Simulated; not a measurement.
# Charge state +2 of V_O in SnO2 (P4_2/mnm), part 2 of 2

One charge state (+2) of a vacancy in SnO2 (P4_2/mnm), run in a cell of 72 host atoms with 1 O taken out.

Plane-wave PAW DFT, r2SCAN; relaxation and single points of a defect supercell at fixed charge in a uniform background.

So far: Set-up; Relaxation, r2SCAN.

### Step 3. Levels and charges at this geometry

Level of this step: plane-wave PAW DFT, r2SCAN; single point of a charged defect supercell on the structure relaxed with r2SCAN; PAW set soft_1.

Defect states can disperse in a cell of this size, so the energy is taken again at a 2×2×2 shifted mesh, on the relaxed structure. This run also reports how far each state near the gap is spread.

The sampling is now a 2×2×2 shifted mesh.

qp2.point/input.yaml

```yaml
crystal:
  checkpoint: "../qp2.relax.run"
  host: checkpoint
total_charge: 2
basis:
  ecutwfc: 500
  xc_grid: 2
hamiltonian:
  xc: r2scan
  pseudopotentials: { kind: paw, paw: { folder: soft_1 } }
kpoints:
  mp_grid: { grid: [2, 2, 2], shift: [0.5, 0.5, 0.5] }
scf:
  occupations: { method: fermi_dirac, width: 0.01 }
  max_iter: 60
output:
  forces: true
  eigenvalues: true
  charged_corrections:
    epsilon: [4.6, 4.6, 4.91]
    static_epsilon: [13.48, 13.48, 10.42]
    defect_position: [0.402971, 0.597029, 0.5]
  eigenstates: { localisation: true }
  populations: true
  band_densities: [{ bands: [v1, v1] }, { bands: [c1, c1] }]
  write_density: true
  write_potential: true
  volumetric_format: npy
  elf: true
checkpoint:
  read: "../qp2.relax.run"
  write: "../qp2.point.run"
  compress: false
  write_wavefunctions: false
  write_every: 100000
```

Launch:

```bash
> dft run input.yaml --threads 4 --pin off --max-ram 15073MiB --backend cpu --events-out ev --progress --plain --runs-dir out
```

Numbers of over 12 decimals in the logs are rounded to 6 here.

What it wrote:

```text
[...]
crystal.checkpoint: the structure is that of <dir>, a `relax` run, at its step 6: its result, under r2scan at a charge of 2 e; 71 atoms read, 0 with a starting moment; crystal.structure_sha256 for this input is
[...]
Crystal: 71 atoms, lattice volume = 869.415 Å³
Basis set: ecut = 500 eV, 22119 PW (Γ), exchange–correlation on 144×144×144 points (8 copies of the dense FFT grid, shifted against one another)
Bands: 379, of which v1, the nominal top of the filled ones, is band 308 counted from 1 (307 counted from 0)
Symmetry: 1 space group operations
[...]
k-points: 4 of 8 (time reversal used)
[...]
SCF iter   5: F=-171681.534070 eV  HF=-171681.534070 eV  |F-HF|=2.39e-8  |Δ(HF+E_count)|=   6.44e-8  Δρ=2.80e-6  dr2=5.59e-8  dr2_τ=6.16e-9  ethr=1.62e-11  ⟨swp⟩=13.2  Hψ=10537  notcnv=0
SCF 1 converged in 5 iterations: F = -171681.534070 eV  dr2 = 5.59e-8
[...]
SCF converged after 5 iterations
Free energy (F): -171681.534070 eV
[...]
Internal energy: -171681.534070 eV  (E = F + TS)
E sigma→0 (E₀):  -171681.534070 eV
Fermi energy:    9.894746 eV
[...]
--- Forces (eV/Å), atoms counted from 1 ---
  atom   1  Sn     0.01576537     0.01410962     0.00242279
  atom   2  Sn     0.01977533    -0.01898994    -0.00074623
  [... 15 atoms left out ...]
  atom  18  O     -0.00960299    -0.01444573     0.00357893
  [... 6 atoms left out ...]
  atom  25  Sn     0.01382750    -0.01186041     0.00060256
  [... 2 atoms left out ...]
  atom  28  O      0.00214930     0.00165767    -0.00930890
  atom  29  O     -0.00361725     0.00164333    -0.00574213
  [... 4 atoms left out ...]
  atom  34  O     -0.00194504     0.00047875     0.00532607
  atom  35  O     -0.00305873    -0.00116141     0.00953630
  [... 8 atoms left out ...]
  atom  44  O      0.01500344    -0.01380602     0.00009374
  [... 16 atoms left out ...]
  atom  61  Sn    -0.01009291     0.01497788     0.00396534
  [... 5 atoms left out ...]
  atom  67  Sn    -0.01320093     0.01083117    -0.00533937
  [... 2 atoms left out ...]
  atom  70  O      0.01301577     0.00882633     0.00177722
  [... 1 atom left out ...]
  max |Σ_I F_I| component: 2.05e-3 eV/Å
[...]
F Makov-Payne    = n/a  (the rows are of the electrons' constant alone; dft place-levels tells what screens the charge)
[...]
--- Band table (eV) ---
[...]
[... further k-points left out ...]
--- Löwdin populations: 71 sites ---
  site symbol       q [e]
     0     Sn     12.1297
     1     Sn     12.1194
  [... 15 atoms left out ...]
    17      O      6.8414
  [... 6 atoms left out ...]
    24     Sn     12.1630
  [... 2 atoms left out ...]
    27      O      6.8360
    28      O      6.8359
  [... 4 atoms left out ...]
    33      O      6.8359
    34      O      6.8359
  [... 8 atoms left out ...]
    43      O      6.8191
  [... 16 atoms left out ...]
    60     Sn     12.1516
  [... 5 atoms left out ...]
    66     Sn     12.1516
  [... 2 atoms left out ...]
    69      O      6.8414
  [... 1 atom left out ...]
  spilling = 0.004923 (of n_electrons = 616.000000)
--- Band densities, each state counted as filled ---
  window                                       electrons  max residual (eV)  cut levels
  bands: [v1, v1]                               2.000000             1.5e-9           0
  bands: [c1, c1]                               2.000000             2.1e-4           0
```

The job ended after 2.2 min (4 threads of Arm Neoverse V2, shared host; peak memory 7.1 GiB; 8.7 min of CPU time).

Under r2SCAN at a 2×2×2 shifted mesh the largest force component on this structure is 0.02 eV/Å.

From eigenstates.tsv, first k-point; energies on the run's zero. The participation number counts the atoms that a state is spread over, of 71; bands count from 0.

```tsv
spin	band	energy (eV)	occupation	participation	largest share on	share
both	302	8.219	2.00	25.4	O46	0.07
both	303	8.308	2.00	26.2	O17	0.07
both	304	8.354	2.00	25.9	O68	0.07
both	305	8.367	2.00	25.4	O24	0.08
both	306	8.373	2.00	28.0	O57	0.08
both	307	8.668	2.00	40.8	O68	0.04
both	308	11.131	0.00	29.6	Sn61	0.09
both	309	12.347	0.00	41.9	Sn61	0.07
both	310	12.801	0.00	22.1	Sn25	0.17
both	311	13.092	0.00	32.8	Sn61	0.09
both	312	13.708	0.00	55.3	Sn7	0.04
```

Under r2SCAN at the first k-point of a 2×2×2 shifted mesh, the highest filled state is spread over 41 of 71 atoms, and the lowest empty one, 2.46 eV above it, is spread over 30 of 71 atoms.

Löwdin populations of the atoms near the centre, and their excess over far atoms of the same element, which can also hold differences between inequivalent host sites (the log counts sites from 0):

```tsv
atom	distance from the centre (Å)	electrons	excess
Sn67	2.28	12.152	0.031
Sn61	2.29	12.152	0.031
Sn25	2.29	12.163	0.042
O44	2.48	6.819	-0.032
O35	2.81	6.836	-0.015
O34	2.81	6.836	-0.015
O29	2.81	6.836	-0.015
O28	2.82	6.836	-0.015
```

Smooth density of the highest filled band in the ab plane at fractional z = 0.500, through the centre, with atoms of Sn and O within 0.45 Å of it.

Values in units of 1e-2 Å⁻³, 13 rows by 16 columns, each cell a mean:
```
0.1 0.9 0.7 0.1 0.0 0.1 0.1 0.0 0.3 1.9 3.4 0.3 0.0 0.0 0.0 0.0
0.5 1.1 0.2 0.0 0.0 0.0 0.0 0.1 1.2 4.4 1.3 0.2 0.0 0.0 0.0 0.0
0.1 0.1 0.0 0.0 0.0 0.0 0.0 0.0 0.2 0.4 0.1 0.0 0.0 0.0 0.0 0.0
0.0 0.0 0.0 0.0 0.0 0.0 0.0 0.0 0.0 0.0 0.0 0.0 0.0 0.0 0.1 0.2
0.2 0.0 0.0 0.0 0.0 0.0 0.0 0.0 0.0 0.0 0.0 0.0 0.0 0.2 2.5 2.3
0.1 0.0 0.0 0.0 0.0 0.0 0.0 0.0 0.0 0.0 0.0 0.0 0.1 1.4 3.8 0.7
0.0 0.7 0.7 0.1 0.0 0.0 0.0 0.0 0.0 0.3 0.2 0.0 0.0 0.2 0.3 0.0
0.8 4.6 2.6 0.2 0.0 0.0 0.0 0.0 0.4 1.2 0.5 0.0 0.0 0.0 0.0 0.1
0.9 2.8 0.1 0.0 0.0 0.0 0.0 0.0 0.2 0.3 0.0 0.0 0.0 0.0 0.0 0.1
0.1 0.1 0.0 0.0 0.0 0.0 0.0 0.0 0.0 0.0 0.0 0.0 0.0 0.0 0.0 0.0
0.1 0.0 0.0 0.0 0.0 0.0 0.7 0.6 0.1 0.0 0.0 0.0 0.0 0.0 0.7 0.6
0.1 0.0 0.0 0.0 0.1 1.2 4.2 2.1 0.2 0.0 0.0 0.0 0.1 1.0 3.5 1.6
0.0 0.0 0.0 0.0 0.1 0.9 1.8 0.1 0.0 0.1 0.2 0.1 0.1 0.7 1.2 0.0
```
Columns run along a (9.5 Å), rows up along b (9.5 Å). Atoms in or near the plane, at fractional coordinates: Sn at (0.25, 0.25), O at (0.09, 0.40), O at (0.40, 0.10), Sn at (0.23, 0.77), O at (0.09, 0.91), Sn at (0.75, 0.25), O at (0.59, 0.41), O at (0.90, 0.10), Sn at (0.75, 0.75), O at (0.60, 0.91), O at (0.90, 0.60).

Smooth density of the lowest empty band in the ab plane at fractional z = 0.500, through the centre, with atoms of Sn and O within 0.45 Å of it.

Values in Å⁻³, 13 rows by 16 columns, each cell a mean:
```
0.00 0.01 0.00 0.00 0.00 0.00 0.00 0.00 0.00 0.01 0.00 0.00 0.00 0.00 0.00 0.00
0.00 0.01 0.00 0.00 0.00 0.00 0.00 0.00 0.00 0.02 0.00 0.00 0.00 0.00 0.00 0.00
0.00 0.00 0.00 0.00 0.01 0.01 0.00 0.00 0.00 0.00 0.00 0.00 0.00 0.00 0.00 0.00
0.00 0.00 0.01 0.01 0.01 0.03 0.02 0.01 0.00 0.00 0.00 0.00 0.00 0.00 0.00 0.00
0.00 0.00 0.00 0.01 0.03 0.04 0.04 0.03 0.01 0.00 0.00 0.00 0.00 0.00 0.01 0.00
0.00 0.00 0.00 0.00 0.01 0.03 0.04 0.04 0.02 0.00 0.00 0.00 0.00 0.00 0.01 0.01
0.00 0.00 0.00 0.00 0.00 0.01 0.02 0.02 0.01 0.04 0.00 0.00 0.00 0.00 0.00 0.00
0.00 0.02 0.01 0.00 0.00 0.00 0.00 0.00 0.05 0.12 0.01 0.00 0.00 0.00 0.00 0.00
0.00 0.00 0.00 0.00 0.00 0.00 0.00 0.00 0.00 0.01 0.02 0.01 0.01 0.00 0.00 0.00
0.00 0.00 0.00 0.00 0.00 0.00 0.00 0.00 0.00 0.00 0.01 0.00 0.00 0.00 0.00 0.00
0.00 0.00 0.00 0.00 0.00 0.00 0.00 0.00 0.00 0.00 0.00 0.00 0.00 0.00 0.00 0.00
0.00 0.00 0.00 0.00 0.00 0.00 0.02 0.00 0.00 0.00 0.00 0.00 0.00 0.00 0.01 0.00
0.00 0.00 0.00 0.00 0.00 0.00 0.01 0.00 0.00 0.00 0.00 0.00 0.00 0.00 0.00 0.00
```
Columns run along a (9.5 Å), rows up along b (9.5 Å). Atoms in or near the plane, at fractional coordinates: Sn at (0.25, 0.25), O at (0.09, 0.40), O at (0.40, 0.10), Sn at (0.23, 0.77), O at (0.09, 0.91), Sn at (0.75, 0.25), O at (0.59, 0.41), O at (0.90, 0.10), Sn at (0.75, 0.75), O at (0.60, 0.91), O at (0.90, 0.60).

ELF in the ab plane at fractional z = 0.500, through the centre, with atoms of Sn and O within 0.45 Å of it. It is the smooth field of the valence electrons, not physical close to the nuclei.

Values, 13 rows by 16 columns, each cell a mean:
```
0.63 0.68 0.79 0.34 0.03 0.08 0.14 0.10 0.53 0.69 0.80 0.44 0.03 0.07 0.11 0.13
0.77 0.68 0.68 0.24 0.14 0.08 0.03 0.12 0.72 0.68 0.74 0.35 0.12 0.08 0.03 0.19
0.31 0.43 0.22 0.04 0.07 0.16 0.07 0.03 0.32 0.50 0.31 0.10 0.07 0.16 0.06 0.04
0.06 0.06 0.16 0.07 0.12 0.21 0.08 0.01 0.02 0.05 0.14 0.07 0.04 0.18 0.34 0.31
0.32 0.03 0.08 0.13 0.17 0.13 0.03 0.01 0.02 0.03 0.08 0.13 0.18 0.61 0.71 0.80
0.25 0.05 0.04 0.03 0.03 0.02 0.02 0.06 0.10 0.10 0.05 0.03 0.23 0.78 0.66 0.71
0.26 0.59 0.57 0.20 0.02 0.01 0.03 0.17 0.52 0.70 0.64 0.18 0.04 0.31 0.45 0.23
0.72 0.58 0.79 0.42 0.06 0.04 0.03 0.24 0.76 0.56 0.80 0.33 0.05 0.04 0.03 0.16
0.66 0.76 0.59 0.20 0.14 0.12 0.05 0.10 0.63 0.74 0.48 0.17 0.14 0.13 0.05 0.11
0.10 0.20 0.17 0.04 0.01 0.15 0.10 0.05 0.06 0.12 0.16 0.04 0.01 0.15 0.11 0.05
0.15 0.03 0.12 0.13 0.12 0.35 0.66 0.61 0.14 0.04 0.12 0.14 0.12 0.36 0.68 0.63
0.31 0.03 0.04 0.07 0.24 0.77 0.57 0.78 0.32 0.03 0.04 0.07 0.25 0.77 0.57 0.78
0.15 0.34 0.28 0.05 0.17 0.69 0.74 0.52 0.15 0.28 0.29 0.07 0.15 0.66 0.74 0.48
```
Columns run along a (9.5 Å), rows up along b (9.5 Å). Atoms in or near the plane, at fractional coordinates: Sn at (0.25, 0.25), O at (0.09, 0.40), O at (0.40, 0.10), Sn at (0.23, 0.77), O at (0.09, 0.91), Sn at (0.75, 0.25), O at (0.59, 0.41), O at (0.90, 0.10), Sn at (0.75, 0.75), O at (0.60, 0.91), O at (0.90, 0.60).

From the caveats of place-levels on the r2SCAN run of this state at a 2×2×2 shifted mesh, each cut to its opening words:

- charge +2: it parts from the run at its places by a charge that spreads by about 2.4 Å along one vector (1.7 Å or more is wide), by its potential at epsilon [4.6, 4.6, [...]
- charge +2: its displacements don't fall off away from the defect: farther atoms stand 0.047 Å off the host's places

### Step 4. Results

| Property | Result |
| --- | --- |
| charge | +2 |
| total moment | none, the run has no spin polarisation |
| energy gained in the first finished relaxation of this state as set up | 3.68 eV, from the randomly displaced start |
| largest displacement from the ideal sites | 0.23 Å |
| atoms nearest to the centre | Sn 2.28, Sn 2.29, Sn 2.29, O 2.48, O 2.81, O 2.81, O 2.81, O 2.82, O 2.84, O 2.84, O 2.85, O 2.85 Å |
| highest filled state at the first k-point | spread over 41 of 71 atoms |
| lowest empty state at the first k-point | 2.46 eV above it, spread over 30 of 71 atoms |

**Reading.** At charge +2 the cell relaxes by 3.68 eV from its start (a figure that depends in part on that start) in its first finished relaxation; after the last one (r2SCAN) atoms stand up to 0.23 Å from the ideal sites; at the first k-point the highest filled state is spread over 41 of 71 atoms and the lowest empty one lies 2.46 eV above it. place-levels (r2SCAN) holds charge +2 at 0 μB, and puts (+2/+1) at 1.43 eV above the valence top, with a gap of 1.80 eV. The energy fell by 3.681 eV from the randomly displaced start; against the sites as typed, Sn25 ends farthest off, by 0.23 Å, once the mean shift is taken out. Against a neutral run at the same places, place-levels reads the difference in charge as wide (2.37 Å where it is widest against the cell, wide from 1.66 Å); the carrier so read can be that of either run. Limits: r2SCAN makes the gap too small and tends to spread out bound carriers; spin–orbit coupling, which can matter with heavy atoms, is left out.

[Logs are printed without paths, hosts, clocks, repeated set-up lines and the standing remarks that a program may print on its own settings, such as how far it seeks lower states.]

[Hosts, paths, dates, database ids (printed as entryN), source tags and the programs' standing remarks are cut or masked in the printed files.]

[A defect's name tells the site on which it was built; relaxed atoms can leave that site.]

[For some hosts the program warned that the k-mesh of the response run may be too coarse for force constants and the static dielectric constant; such warnings are not shown here.]
